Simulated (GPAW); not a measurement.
# Bands by layer and vacuum level of monolayer GaS, part 2 of 4

Aim: the bands that angle-resolved photoemission would see on monolayer GaS, and the vacuum level.

GPAW 26.7.0; DFT, PBE, PAW datasets of GPAW, plane waves, scalar-relativistic.

So far, gap on the k-mesh (eV): step 2 (the crystal that the slab is cut from) 1.57.

### 3. Relaxing the atoms

System of this step: GaS. The cell holds 4 atoms: 2 S and 2 Ga. Its edges and angles: a = 3.585 Å, b = 3.585 Å, c = 19.650 Å, α = 90.0°, β = 90.0°, γ = 120.0°. It derives from GaS. How the cell was made: sheets cut from a layered crystal; 1 sheet. Regions: L1, 1 atom (1 S); L2, 1 atom (1 Ga); L3, 1 atom (1 Ga); rest, 1 atom (1 S). Vacuum lies along c.

The cut or typed positions aren't at rest, and spectra shift with geometry, so the relaxation comes first.

File run.py:

```python
import json
import numpy as np
from ase import Atoms
from ase.parallel import paropen
from gpaw import GPAW, PW, FermiDirac, Mixer, MixerDif, setup_paths
from ase.constraints import FixAtoms
from ase.optimize import BFGS
from ase.filters import FrechetCellFilter

atoms = Atoms(['S', 'Ga', 'Ga', 'S'],
              cell=[[3.585, 0.0, 0.0], [-1.7925, 3.104701, 0.0], [0.0, 0.0, 19.65]],
              scaled_positions=[[0.666667, 0.333333, 0.618321], [0.333333, 0.666667, 0.563104], [0.333333, 0.666667, 0.436896], [0.666667, 0.333333, 0.381679]],
              pbc=(True, True, True))
params = dict(mode=PW(420),
              xc='PBE',
              kpts={'size': (6, 6, 1), 'gamma': True},
              occupations=FermiDirac(0.02),
              nbands=-8,
              maxiter=200,
              txt='gs.txt',
              mixer=Mixer(0.05, 8, 80))
atoms.calc = calc = GPAW(**params)
opt = BFGS(FrechetCellFilter(atoms, mask=[1, 1, 0, 0, 0, 1]), trajectory='relax.traj', logfile='relax.log')
done = opt.run(fmax=0.03, steps=45)
atoms.get_potential_energy()
ef = calc.get_fermi_level()
nk, ns = len(calc.get_ibz_k_points()), calc.get_number_of_spins()
out = dict(free=atoms.get_potential_energy(force_consistent=True), ef=ef, nel=calc.get_number_of_electrons(), cell=atoms.cell[:], frac=atoms.get_scaled_positions(wrap=False),
           eig=[[calc.get_eigenvalues(k, s) for k in range(nk)] for s in range(ns)], forces=atoms.get_forces(apply_constraint=False), done=bool(done))
out['v'] = calc.get_electrostatic_potential().mean(axis=(0, 1))
with paropen('out.json', 'w') as f:
    json.dump(out, f, default=lambda a: a.tolist())
```

Launch:

```bash
$ OMP_NUM_THREADS=1 mpirun -n 4 gpaw python run.py > run.log
```

Numbers of over 12 decimals in the logs are rounded to 6 here.

The log of the run:

```text
__  _  _
 | _ |_)|_||  |
 |__||  | ||/\| - 26.7.0

units:  Angstrom and eV
cores:  4
OpenMP: True

Versions:

Paths:

Git-hashes:

OMP_NUM_THREADS: 1

Environment variables:
  GPAW_CPUPY:          False
  GPAW_DEBUG:          False
  GPAW_MPI_BACKEND:    cgpaw
  GPAW_MPI_OPTIONS:    None
  GPAW_NO_C_EXTENSION: False
  GPAW_NO_GPU_MPI:     False
  GPAW_TRACE:          False
  GPAW_USE_GPUS:       False

Input parameters:
  mode=PW(ecut=420.0),
  kpts=MonkhorstPack(size=(6, 6, 1), gamma=True),
  maxiter=200,
  mixer=Pulay(name='pulay', nmaxold=8, beta=0.05, weight=80, sigma=0.015, g_ss=None),
  nbands=-8,
  occupations=Occupations(name='fermi-dirac', width=0.02, fixmagmom=False),
  xc=XC(name='PBE')

Diagonalizing LCAO Hamiltonian
Converting LCAO to pw mode

           S
        Ga

        Ga

           S

Atoms  # Å, Bohr magnetons
|   | symbol |         x |        y |         z |    initial magnetic moments |
|---|--------|-----------|----------|-----------|-----------------------------|
| 0 |      S |  1.792502 | 1.034899 | 12.150008 | ( 0.0000,  0.0000,  0.0000) |
| 1 |     Ga | -0.000002 | 2.069802 | 11.064994 | ( 0.0000,  0.0000,  0.0000) |
| 2 |     Ga | -0.000002 | 2.069802 |  8.585006 | ( 0.0000,  0.0000,  0.0000) |
| 3 |      S |  1.792502 | 1.034899 |  7.499992 | ( 0.0000,  0.0000,  0.0000) |

Unit cell  # Å
| periodic |         x |        y |         z |   lengths |     angles |
|----------|-----------|----------|-----------|-----------|------------|
|      yes |  3.585000 | 0.000000 |  0.000000 |  3.585000 |  90.000000 |
|      yes | -1.792500 | 3.104701 |  0.000000 |  3.585000 |  90.000000 |
|      yes |  0.000000 | 0.000000 | 19.650000 | 19.650000 | 120.000001 |

Number of symmetries: 2
Symmetry operations  # r_c * U_cc + t_c -> r_c
|   | kind |            matrix            |
|---|------|------------------------------|
| 0 |  E   |  1, 0, 0,  0, 1, 0,  0, 0, 1 |
| 1 |  σ   |  1, 0, 0,  0, 1, 0,  0, 0,-1 |

BZ-sampling:
  Number of BZ points: 36
  Number of IBZ points: 20

  Monkhorst-Pack size: [6, 6, 1]
  Monkhorst-Pack shift: [0.083333, 0.083333, 0.0]

K-points  # in reciprocal-cell coordinates
|     |                                coordinates |     weight |
|-----|--------------------------------------------|------------|
|   0 | (  0.00000000,   0.00000000,   0.00000000) | 0.02777778 |
|   1 | (  0.00000000,   0.16666667,   0.00000000) | 0.05555556 |
|   2 | (  0.00000000,   0.33333333,   0.00000000) | 0.05555556 |
|   3 | (  0.00000000,   0.50000000,   0.00000000) | 0.02777778 |
|   4 | (  0.16666667,  -0.33333333,   0.00000000) | 0.05555556 |
|   5 | (  0.16666667,  -0.16666667,   0.00000000) | 0.05555556 |
|   6 | (  0.16666667,   0.00000000,   0.00000000) | 0.05555556 |
|   7 | (  0.16666667,   0.16666667,   0.00000000) | 0.05555556 |
|   8 | (  0.16666667,   0.33333333,   0.00000000) | 0.05555556 |
|   9 | (  0.16666667,   0.50000000,   0.00000000) | 0.05555556 |
| ... |                                            |            |
|  19 | (  0.50000000,   0.50000000,   0.00000000) | 0.02777778 |

Plane wave coefficients: 4326
Cutoff: 420.0 eV

Spin-components: 1 (collinear spins)
Bands:           17
Projectors:      20
Spin-degeneracy: 2
Datatype:        complex128

  Storage: CPU
  Wave functions: 22_777_280 bytes (5_694_320 per core)
  Projectors: 30_816_320 bytes (7_704_080 per core)

Parallelization:
  kpt:    4
  domain: 1
  band:   1

Density:
  Valence electrons: 18.0
  Components: 1
  Grid points: [18 18 96]
  Charge: 0.0  # |e|

Potential:
  Grid points: [18 18 96]

species:
  S:
    name:    Sulfur
    Z:       16.0
    valence: 6
    core:    10
    charge:  0.0  # [|e|]
    file:    S.PBE.gz
    compensation charges:
      type: gauss
      rc: 0.24  # [Å]
      lmax: 2
    cutoffs:
      filter: 1.77  # [Å]
      core: 1.66  # [Å]
    projectors
    | kind |    occ | energy [eV] | rcut [Å] |
    |------|--------|-------------|----------|
    |   3s |  2.000 |     -17.254 |    0.974 |
    |   3p |  4.000 |      -7.008 |    0.979 |
    |    s |        |       9.957 |    0.974 |
    |    p |        |      20.203 |    0.979 |
    |    d |        |       0.000 |    0.900 |

    Using partial waves for S as LCAO basis

  Ga:
    name:    Gallium
    Z:       31.0
    valence: 3
    core:    28
    charge:  0.0  # [|e|]
    file:    Ga.PBE.gz
    compensation charges:
      type: gauss
      rc: 0.37  # [Å]
      lmax: 2
    cutoffs:
      filter: 2.06  # [Å]
      core: 4.17  # [Å]
    projectors
    | kind |    occ | energy [eV] | rcut [Å] |
    |------|--------|-------------|----------|
    |   4s |  2.000 |      -8.945 |    1.164 |
    |   4p |  1.000 |      -2.580 |    1.164 |
    |    s |        |      18.266 |    1.164 |
    |    p |        |      24.631 |    1.164 |
    |    d |        |       0.000 |    1.164 |

    Using partial waves for Ga as LCAO basis

Reference energy: -127484.582853  # eV

eigensolver:
  PPCG
  Converge bands: occupied
  niter=2

density mixing:
  Pulay-Mixer
  Linear mixing parameters: 0.05
  Old densities: 8
  Fourier metric: weight=80, sigma=0.015

occupation numbers:
  Fermi-Dirac:
    width: 0.0200  # eV

poisson solver:
  ecut: 3360.0  # eV

xc functional:
  name: PBE with 2 nearest neighbor stencil

Initialization done in: 0.961 s

convergence criteria:
- Maximum [total energy] change in last 3 cyles: 0.0005 eV / valence electron
- Maximum integral of absolute [dens]ity change: 0.0001 electrons / valence electron
- Maximum integral of absolute [eigenst]ate change: 4e-08 eV^2 / valence electron
maximum number of iterations: 200

SCF iterations
|iter     |     time |      energy | eigst |  dens |
|---------|----------|-------------|-------|-------|
|iter:   1|       0s |  -16.899766 | -0.21 |       |
|iter:   2|       0s |  -16.840636 | -1.70 | -0.91 |
|iter:   3|       1s |  -16.599437 | -2.03 | -0.95 |
|iter:   4|       2s |  -16.577474 | -2.77 | -1.19 |
|iter:   5|       3s |  -16.561420 | -2.38 | -1.30 |
|iter:   6|       3s |  -16.576068 | -2.76 | -1.61 |
|iter:   7|       4s |  -16.557736 | -2.96 | -1.78 |
|iter:   8|       5s |  -16.557768 | -4.61 | -2.59 |
|iter:   9|       6s |  -16.557797c| -4.65 | -2.61 |
|iter:  10|       6s |  -16.557703c| -4.98 | -2.81 |
|iter:  11|       7s |  -16.557698c| -6.03 | -3.33 |
|iter:  12|       8s |  -16.557698c| -6.92 | -3.70 |
|iter:  13|       8s |  -16.557698c| -7.57c| -4.08c|

Converged in 13 steps
SCF loop duration: 9.371 s (0.721 s/step)
Energy contributions relative to reference atoms: (reference = -127484.582853)

Energy contributions:
[...]
Extrapolated:    -16.593390

dipole moment: (-0.913097, 0.527115, -0.000275)  # |e|*Ang

Fermi level: -1.272
Eigenvalues  # (at kpt = [0.000, 0.000, 0.000])
| band index |      eig [eV] | occ [0-2] |
|------------|---------------|-----------|
[...]
Gap: 2.365 eV
Transition (v -> c):
  (s=0, k=5, n=8, [0.17, -0.17, 0.00]) -> (s=0, k=0, n=9, [0.00, 0.00, 0.00])
Direct/indirect transitions are different
Direct gap: 2.467 eV
Transition at: (s=0, k=0, n=8, [0.00, 0.00, 0.00])

Stress tensor  # eV/Ang^3
|         x |         y |        z |
|-----------|-----------|----------|
[...]
Stress computation time: 0.864  # s

Forces  # eV/Ang
|        x |        y |        z |
|----------|----------|----------|
|  0.00001 | -0.00004 | -0.01484 |  # S    0
| -0.00000 |  0.00000 | -0.04093 |  # Ga   1
| -0.00000 |  0.00000 |  0.04093 |  # Ga   2
|  0.00001 | -0.00004 |  0.01484 |  # S    3

Force computation time: 0.107  # s
Interpolating wave functions to new cell

           S
        Ga

        Ga

           S

Atoms  # Å, Bohr magnetons
|   | symbol |         x |        y |         z |    initial magnetic moments |
|---|--------|-----------|----------|-----------|-----------------------------|
| 0 |      S |  1.822383 | 1.052145 | 12.157801 | ( 0.0000,  0.0000,  0.0000) |
| 1 |     Ga | -0.000002 | 2.104304 | 11.063458 | ( 0.0000,  0.0000,  0.0000) |
| 2 |     Ga | -0.000002 | 2.104304 |  8.586542 | ( 0.0000,  0.0000,  0.0000) |
| 3 |      S |  1.822383 | 1.052145 |  7.492199 | ( 0.0000,  0.0000,  0.0000) |

Unit cell  # Å
| periodic |         x |         y |         z |   lengths |     angles |
|----------|-----------|-----------|-----------|-----------|------------|
|      yes |  3.644761 | -0.000001 |  0.000000 |  3.644761 |  90.000000 |
|      yes | -1.822381 |  3.156456 |  0.000000 |  3.644762 |  90.000000 |
|      yes |  0.000000 |  0.000000 | 19.650000 | 19.650000 | 120.000010 |

Number of symmetries: 2
Symmetry operations  # r_c * U_cc + t_c -> r_c
|   | kind |            matrix            |
|---|------|------------------------------|
| 0 |  E   |  1, 0, 0,  0, 1, 0,  0, 0, 1 |
| 1 |  σ   |  1, 0, 0,  0, 1, 0,  0, 0,-1 |

BZ-sampling:
  Number of BZ points: 36
  Number of IBZ points: 20

  Monkhorst-Pack size: [6, 6, 1]
  Monkhorst-Pack shift: [0.083333, 0.083333, 0.0]

K-points  # in reciprocal-cell coordinates
|     |                                coordinates |     weight |
|-----|--------------------------------------------|------------|
[...]
|   3 | (  0.00000000,   0.50000000,   0.00000000) | 0.02777778 |
|   4 | (  0.16666667,  -0.33333333,   0.00000000) | 0.05555556 |
|   5 | (  0.16666667,  -0.16666667,   0.00000000) | 0.05555556 |
|   6 | (  0.16666667,   0.00000000,   0.00000000) | 0.05555556 |
|   7 | (  0.16666667,   0.16666667,   0.00000000) | 0.05555556 |
|   8 | (  0.16666667,   0.33333333,   0.00000000) | 0.05555556 |
|   9 | (  0.16666667,   0.50000000,   0.00000000) | 0.05555556 |
| ... |                                            |            |
|  19 | (  0.50000000,   0.50000000,   0.00000000) | 0.02777778 |

Plane wave coefficients: 4470
Cutoff: 420.0 eV

Spin-components: 1 (collinear spins)
Bands:           17
Projectors:      20
Spin-degeneracy: 2
Datatype:        complex128

  Storage: CPU
  Wave functions: 23_723_840 bytes (5_930_960 per core)
  Projectors: 32_096_960 bytes (8_024_240 per core)

Parallelization:
  kpt:    4
  domain: 1
  band:   1

Density:
  Valence electrons: 18.0
  Components: 1
  Grid points: [18 18 96]
  Charge: 0.0  # |e|

Potential:
  Grid points: [18 18 96]

species:
  S:
    name:    Sulfur
    Z:       16.0
    valence: 6
    core:    10
    charge:  0.0  # [|e|]
    file:    S.PBE.gz
    compensation charges:
      type: gauss
      rc: 0.24  # [Å]
      lmax: 2
    cutoffs:
      filter: 1.77  # [Å]
      core: 1.66  # [Å]
    projectors
    | kind |    occ | energy [eV] | rcut [Å] |
    |------|--------|-------------|----------|
    |   3s |  2.000 |     -17.254 |    0.974 |
    |   3p |  4.000 |      -7.008 |    0.979 |
    |    s |        |       9.957 |    0.974 |
    |    p |        |      20.203 |    0.979 |
    |    d |        |       0.000 |    0.900 |

    Using partial waves for S as LCAO basis

  Ga:
    name:    Gallium
    Z:       31.0
    valence: 3
    core:    28
    charge:  0.0  # [|e|]
    file:    Ga.PBE.gz
    compensation charges:
      type: gauss
      rc: 0.37  # [Å]
      lmax: 2
    cutoffs:
      filter: 2.06  # [Å]
      core: 4.17  # [Å]
    projectors
    | kind |    occ | energy [eV] | rcut [Å] |
    |------|--------|-------------|----------|
    |   4s |  2.000 |      -8.945 |    1.164 |
    |   4p |  1.000 |      -2.580 |    1.164 |
    |    s |        |      18.266 |    1.164 |
    |    p |        |      24.631 |    1.164 |
    |    d |        |       0.000 |    1.164 |

    Using partial waves for Ga as LCAO basis

Reference energy: -127484.582853  # eV

eigensolver:
  PPCG
  Converge bands: occupied
  niter=2

density mixing:
  Pulay-Mixer
  Linear mixing parameters: 0.05
  Old densities: 8
  Fourier metric: weight=80, sigma=0.015

occupation numbers:
  Fermi-Dirac:
    width: 0.0200  # eV

poisson solver:
  ecut: 3360.0  # eV

xc functional:
  name: PBE with 2 nearest neighbor stencil

Initialization done in: 0.355 s

convergence criteria:
- Maximum [total energy] change in last 3 cyles: 0.0005 eV / valence electron
- Maximum integral of absolute [dens]ity change: 0.0001 electrons / valence electron
- Maximum integral of absolute [eigenst]ate change: 4e-08 eV^2 / valence electron
maximum number of iterations: 200

SCF iterations
|iter     |     time |      energy | eigst |  dens |
|---------|----------|-------------|-------|-------|
|iter:   1|      78s |  -16.743269 | -1.18 |       |
|iter:   2|      79s |  -16.687844 | -3.24 | -1.42 |
|iter:   3|      79s |  -16.598409 | -2.16 | -1.52 |
|iter:   4|      80s |  -16.596300 | -3.67 | -2.07 |
|iter:   5|      81s |  -16.593935c| -3.47 | -2.22 |
|iter:   6|      82s |  -16.593938c| -5.19 | -2.80 |
|iter:   7|      82s |  -16.593930c| -5.35 | -2.85 |
|iter:   8|      83s |  -16.593928c| -6.45 | -3.65 |
|iter:   9|      84s |  -16.593927c| -6.80 | -3.78 |
|iter:  10|      85s |  -16.593927c| -7.74c| -4.16c|

Converged in 10 steps
SCF loop duration: 7.556 s (0.756 s/step)
Energy contributions relative to reference atoms: (reference = -127484.582853)

Energy contributions:
  Kinetic:          31.458093
  Coulomb:         -28.927586
  Zero:              0.139494
  External:          0.000000
  Xc:              -19.263928
  Entropy:          -0.000000
  Spinorbit:         0.000000
  ----------------------------
  Free energy:     -16.593927
  Extrapolated:    -16.593927

dipole moment: (-0.919418, 0.530727, -0.000285)  # |e|*Ang

Fermi level: -1.700
Eigenvalues  # (at kpt = [0.000, 0.000, 0.000])
| band index |      eig [eV] | occ [0-2] |
|------------|---------------|-----------|
[...]
|         12 |         2.840 |     0.000 |
|         13 |         3.401 |     0.000 |
|         14 |         3.469 |     0.000 |
|         15 |         4.057 |     0.000 |
|         16 |         4.515 |     0.000 |

Gap: 2.336 eV
Transition (v -> c):
  (s=0, k=5, n=8, [0.17, -0.17, 0.00]) -> (s=0, k=0, n=9, [0.00, 0.00, 0.00])
Direct/indirect transitions are different
Direct gap: 2.436 eV
Transition at: (s=0, k=0, n=8, [0.00, 0.00, 0.00])

Stress tensor  # eV/Ang^3
|         x |         y |        z |
|-----------|-----------|----------|
|  0.000048 | -0.000000 | 0.000000 |
| -0.000000 |  0.000047 | 0.000000 |
|  0.000000 |  0.000000 | 0.000081 |

Stress computation time: 0.874  # s

Forces  # eV/Ang
|        x |        y |        z |
|----------|----------|----------|
| -0.00007 |  0.00035 |  0.00433 |  # S    0
|  0.00003 | -0.00006 |  0.01136 |  # Ga   1
|  0.00003 | -0.00006 | -0.01136 |  # Ga   2
| -0.00007 |  0.00035 | -0.00433 |  # S    3

Force computation time: 0.103  # s
```

Elapsed: 90 s, on 4 MPI ranks of Arm Neoverse V1, shared host.

The steps of the relaxation:

```
step  energy less that of the first step (eV)  largest force (eV/Å)  volume (Å³)
   1                                   0.0000                0.3750       218.71
   2                                  -0.0123                0.2423       219.46
   3                                  -0.0251                0.1919       221.41
   4                                  -0.0276                0.2080       222.10
   5                                  -0.0343                0.1161       224.68
   6                                  -0.0353                0.0602       225.28
   7                                  -0.0355                0.0475       225.35
   8                                  -0.0356                0.0466       225.33
   9                                  -0.0357                0.0409       225.39
  10                                  -0.0362                0.0114       226.06
```

```
cell as run  before  after  change
      a (Å)   3.585  3.645  +1.7 %
      b (Å)   3.585  3.645  +1.7 %
```

Final coordinates:

```cif
data_structure
_symmetry_space_group_name_H-M 'P 1'
_symmetry_Int_Tables_number 1
_cell_length_a 3.6448
_cell_length_b 3.6448
_cell_length_c 19.6500
_cell_angle_alpha 90.000
_cell_angle_beta 90.000
_cell_angle_gamma 120.000
_cell_volume 226.06
loop_
_atom_site_label
_atom_site_type_symbol
_atom_site_fract_x
_atom_site_fract_y
_atom_site_fract_z
_atom_site_occupancy
S1 S 0.66667 0.33333 0.61872 1
Ga2 Ga 0.33333 0.66667 0.56303 1
Ga3 Ga 0.33333 0.66667 0.43697 1
S4 S 0.66667 0.33333 0.38128 1
```

A gap read on the k-mesh alone can miss the band edges.

This step gave:

```yaml
free_energy: -16.59 eV
fermi_energy: -1.700 eV
gap_on_the_k_mesh: 2.336 eV
ionisation_potential_upper_face: 6.275 eV
upper_vacuum_level_less_the_lowest_empty_level_kohn_sham_affinity: 3.939 eV
ionisation_potential_lower_face: 6.275 eV
```

The relaxation ends with a reported largest force of 0.011 eV/Å.

(Continued in part 3 of 4.)

[Logs are printed without paths, hosts, clocks, repeated set-up lines and the standing remarks that a program may print on its own settings, such as how far it seeks lower states.]

[Hosts, paths, dates, database ids (printed as entryN), source tags and the programs' standing remarks are cut or masked in the printed files.]

[Maps of the electrostatic potential energy from the unnamed code leave out the sawtooth potential of an applied field or a dipole correction, so their vacuum need not be flat; work functions include it.]
